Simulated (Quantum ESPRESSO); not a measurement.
# Calculated records

### How Mg2NCl (R-3m) screens a charge (Quantum ESPRESSO)

Symmetry: R-3m, No. 166, trigonal system. Conventional cell: a = 3.287 Å, b = 3.287 Å, c = 17.791 Å, α = 90.00°, β = 90.00°, γ = 120.00°. Nearest to Mg lie 3 N at 2.15 Å and 3 Cl at 2.73 Å and 3 Mg at 2.77 Å. N has 6 Mg at 2.15 Å nearest. Nearest to Cl lie 6 Mg at 2.73 Å. Farther neighbours and most contacts between anions are not listed.

| Property | Result |
| --- | --- |
| method | Quantum ESPRESSO plane-wave DFT, PBEsol, GBRV 1.5 PBEsol potentials; DFPT dielectric tensors, Born charges and zone-centre modes of the host (and 1 further level or step) |
| program | Quantum ESPRESSO 7.5 |
| settings of one run | pp set GBRV 1.5 PBEsol, k points 8x8x8 Gamma-centred, cutoff 544.228 eV, 20 bands, valence Cl: 7.0, Mg: 10.0, N: 5.0 e, potential kinds Cl: us, Mg: us, N: us, cell from relaxed with Quantum ESPRESSO at this level in an earlier run |
| cost | 2 runs, 32 min in all on 4 MPI ranks of Intel Xeon Platinum 8259CL at 2.50GHz (Skylake/Cascade Lake), shared host (the runs of this entry) |
| electronic dielectric constant, mean | 4.64 |
| static dielectric constant, mean | 16.17 |
| lowest optical mode | 91 cm⁻¹ |
| highest optical mode without the long-range field | 468 cm⁻¹ |

The electrons alone screen by 4.64 on average and the ions raise this to 16.17, so the ions give 71 % of the static constant. All optical modes are real, so the cell is stable against zone-centre distortions; other wavevectors weren't tested.

[Hosts, paths, dates, database ids (printed as entryN), source tags and the programs' standing remarks are cut or masked in the printed files.]
